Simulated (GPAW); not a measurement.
# Quasiparticle gap of Bi2Te2Se (R-3m) in GPAW, part 2 of 2

Wanted: ground state, empty states, screening and self-energy for Bi2Te2Se (R-3m).

GPAW 26.7.0; LDA and many-body steps on it, plane waves. Known limits of the many-body steps: not at the basis limit; model gap, bands may invert with spin-orbit coupling; no spin-orbit coupling.

So far. Step 2 (Ground state): The gap is direct, at Γ. Step 3 (Empty states on the mesh, 4×4×4 mesh, 213 bands): On this mesh the gap is 0.344 eV.

## 4. Screening and self-energy, 4×4×4 mesh, 203 bands, screening to 65 eV

Now the one-shot GW correction: screening in the RPA, then the self-energy of the levels asked for.

This step: G0W0 on LDA, plane waves, PAW.

run.py

```python
import json
import numpy as np
from gpaw.mpi import world
from gpaw.response.g0w0 import G0W0

gw = G0W0('full.gpw',
    filename='gw',
    kpts=[0],
    bands=(22, 26),
    ecut=65,
    nbands=203,
    integrate_gamma='WS',
    ppa=True)
gw.calculate()
res = {mode: {k: v for k, v in r.items() if k != 'sigma_eskwn'}
       for mode, r in gw.all_results.items()}

if world.rank == 0:
    with open('result.json', 'w') as f:
        json.dump(res, f, default=lambda x: x.tolist())
```

Run with:

```
$ mpirun -n 8 gpaw python run.py
```

Numbers of over 12 decimals in the logs are rounded to 6 here.

Output:

```text
Using integrator: PointIntegrator
FrequencyGridDescriptor(from 0.000+0.000j to 0.000+27.211j eV, 2 points)
Nonperiodic BCs:  [False False False]
Using integrator: PointIntegrator
FrequencyGridDescriptor(from 0.000+0.000j to 0.000+27.211j eV, 2 points)
Nonperiodic BCs:  [False False False]
  ___  _ _ _
 |   || | | |
 | | || | | |
 |__ ||_____|
 |___|

BZ k-points: Symmetries present (total): 12

  [... matrices ...]
64 k-points: 4 x 4 x 4 Monkhorst-Pack grid + [1/8,1/8,1/8]
13 k-points in the irreducible part of the Brillouin zone
       k-points in crystal coordinates                weights
   0:     0.00000000    0.00000000    0.00000000          1/64
   1:     0.25000000    0.00000000   -0.25000000          6/64
   2:     0.25000000    0.00000000    0.00000000          6/64
   3:     0.25000000    0.25000000   -0.25000000          6/64
   4:     0.25000000    0.25000000    0.00000000          6/64
   5:     0.25000000    0.25000000    0.25000000          2/64
   6:     0.50000000    0.00000000    0.00000000          3/64
   7:     0.50000000    0.25000000   -0.25000000          6/64
   8:     0.50000000    0.25000000    0.00000000         12/64
   9:     0.50000000    0.25000000    0.25000000          6/64
          ...
  12:     0.50000000    0.50000000    0.50000000          1/64

Distributing spins, k-points and bands (1 x 1 x 4) over 8 processes
Number of blocks: 1

Quasi particle states:
k-points (IBZ indices): [0]
Band range: (22, 26)
  [... matrices ...]
Computational parameters:
Plane wave cut-off: 65 eV
Number of bands: 203
Coulomb cutoff: None
Broadening: 0.1 eV

fxc modes: GW
Kernel: RPA
Using Godby-Needs plasmon-pole approximation:
  Fitting energy: i*E0, E0 = 1.000 Hartree
Summing all q:

Calculating screened Coulomb potential
No Coulomb truncation
FrequencyGridDescriptor(from 0.000+0.000j to 0.000+27.211j eV, 2 points)
Removing empty qpoint cache files...

Calculating chi0 body with:
    Ground state adapter containing:
    Number of spins: 1
    Number of kpoints: 64
    Number of irreducible kpoints: 13
    Number of completely occupied states: 24
    Number of partially occupied states: 24
    Occupied states memory: 57.6650390625 M / cpu

    Linear response parametrization:
    q_c: [0.0, 0.0, 0.0]
    Number of frequency points: 2
    Planewave cutoff: 65.0
    Number of bands: 203
    Number of planewaves: 193
    Broadening (eta): 1e-06
    comm.size: 8
    kncomm.size: 8
    blockcomm.size: 1

    Memory estimate of potentially large arrays:
        chi0_wGG: 1.136749 M / cpu
Integrating chi0 body.

Symmetries of q_c:
    Direct symmetries (Uq -> q): 12
    Indirect symmetries (TUq -> q): 0
In total 12 allowed symmetries.

  [... matrices ...]
13 groups of equivalent kpoints. 79.6875% reduction.

Integral kind: response function
Integrating chi0 head and wings.

Symmetries of q_c:
    Direct symmetries (Uq -> q): 12
    Indirect symmetries (TUq -> q): 0
In total 12 allowed symmetries.

  [... matrices ...]
13 groups of equivalent kpoints. 79.6875% reduction.

Integral kind: response function wings

Calculating chi0 body with:
    Ground state adapter containing:
    Number of spins: 1
    Number of kpoints: 64
    Number of irreducible kpoints: 13
    Number of completely occupied states: 24
    Number of partially occupied states: 24
    Occupied states memory: 57.6650390625 M / cpu

[... the further q-points ...]

Results:
f:      Occupation numbers
eps:     KS-eigenvalues [eV]
vxc:     KS vxc [eV]
exx:     Exact exchange [eV]
sigma:   Self-energies [eV]
dsigma:  Self-energy derivatives
Z:       Renormalization factors
qp:      QP-energies [eV]

k-point 0 (0): (0.000, 0.000, 0.000)                GW
band       f     eps     vxc     exx   sigma  dsigma       Z      qp
                                                                   GW
  22   1.000   3.964 -14.485 -15.738   1.398  -0.294   0.773   4.075
  23   1.000   4.582 -14.694 -14.947   0.638  -0.284   0.779   4.882
  24   0.000   4.926 -13.018  -9.746  -2.584  -0.260   0.794   5.473
  25   0.000   5.918 -13.447 -10.079  -2.699  -0.269   0.788   6.446
```

Wall time 7.7 min (8 MPI ranks of Intel Xeon 6975P-C (Granite Rapids), shared host); peak memory 7.7 GiB.

Numbers from this step:

```yaml
g0w0_gap_on_the_points_computed: 0.5903 eV
least_direct_g0w0_gap_on_the_computed_points: 0.5903 eV
z_at_the_valence_top: 0.7786
z_at_the_conduction_bottom: 0.7939
starting_gap_on_the_mesh: 0.3440 eV
k_of_the_valence_top: 0, 0, 0
k_of_the_conduction_bottom: 0, 0, 0
```

The gap on the mesh goes from 0.34 eV to 0.59 eV, a correction of +0.25 eV.

Limits: finite bands, cutoff and mesh; model gap, bands may invert with spin-orbit coupling; no spin-orbit coupling. v1 is the top filled band, c1 the lowest empty one. Levels before and after the correction, in eV, zero at the valence-band top of each column:

|  | conduction bottom | valence top |
| --- | --- | --- |
| Kohn-Sham | 0.34 | 0.00 |
| G0W0 | 0.59 | 0.00 |

|  | level | energy (eV) |
| --- | --- | --- |
| Kohn-Sham | Γ v2 | -0.618 |
| Kohn-Sham | Γ v1 | 0.000 |
| Kohn-Sham | Γ c1 | 0.344 |
| Kohn-Sham | Γ c2 | 1.336 |
| G0W0 | Γ v2 | -0.807 |
| G0W0 | Γ v1 | 0.000 |
| G0W0 | Γ c1 | 0.590 |
| G0W0 | Γ c2 | 1.564 |

## 5. Where the time went

Times are wall times on 8 MPI ranks of Intel Xeon 6975P-C (Granite Rapids), shared host, good to a factor of about two.

| step | time | share | memory (GiB) |
| --- | --- | --- | --- |
| ground state | 24 s | 4 % | 3.4 |
| empty states on the mesh | 98 s | 17 % | 3.6 |
| screening and self-energy | 7.7 min | 79 % | 7.7 |

## 6. Results

| Quantity | Value |
| --- | --- |
| LDA gap | 0.34 eV, direct |
| G0W0 gap on the mesh | 0.59 eV |
| GW settings | 4×4×4 mesh, 203 bands, screening to 65 eV, Godby-Needs plasmon pole |
| known limits | not at the basis limit; model gap, bands may invert with spin-orbit coupling; no spin-orbit coupling |

In words: G0W0 moves the gap on the mesh from 0.34 eV to 0.59 eV (+0.25 eV), with Z of 0.78 and 0.79 at the edges. Only 1 of the mesh's irreducible points was corrected, so a valley elsewhere could overtake. The dearest step here is «screening and self-energy». Against experiment, by G0W0@LDA: the gap of 0.59 eV lies +0.31 eV from the measured 285 meV (optical, 295 K, 2012); the gap of 0.59 eV lies +0.29 eV from the measured 300 meV (optical, 295 K, 2012); the direct gap of 0.59 eV lies +0.33 eV from the measured 0.26 eV (direct, 300 K, 2015). An exciton line or allowed optical edge lies below the quasiparticle gap by the binding energy; a forbidden edge can push the onset above it. The calculation has static nuclei and no excitons; a measured gap holds zero-point and thermal motion, which mostly lowers it. With atoms this heavy the missing spin-orbit coupling can matter too. Bands and cutoff are finite, so the gap is not at the basis limit. The miss can reach some tenths of an eV and take either sign; the mesh is an error of its own. These stock PAW sets were not made for GW; the filled d or f shell of Se and Te lies in the frozen core, which bears on start and correction. In the G0W0 run levels were corrected at 1 k point alone, so a gap called «on the mesh» is the least over those, and an edge elsewhere would be missed. Where an edge is built on 6p states of lead, bismuth or thallium, scalar-relativistic gaps usually stand too wide, by a few tenths to over one eV. With atoms this heavy and so narrow a gap, spin-orbit coupling can invert the bands. These scalar-relativistic gaps are then model values, not to be set against experiment, and a spin-orbit change taken from DFT can't simply be added.

[Paths, hosts, dates, memory and timing lines, banners, echoed tables and standing remarks are left out of the program output.]

[Logs are printed without paths, hosts, clocks, repeated set-up lines and the standing remarks that a program may print on its own settings, such as how far it seeks lower states.]

[Runs of the session that timed out or met a known fault of the program may be left out.]

[Hosts, paths, dates, database ids (printed as entryN), source tags and the programs' standing remarks are cut or masked in the printed files.]
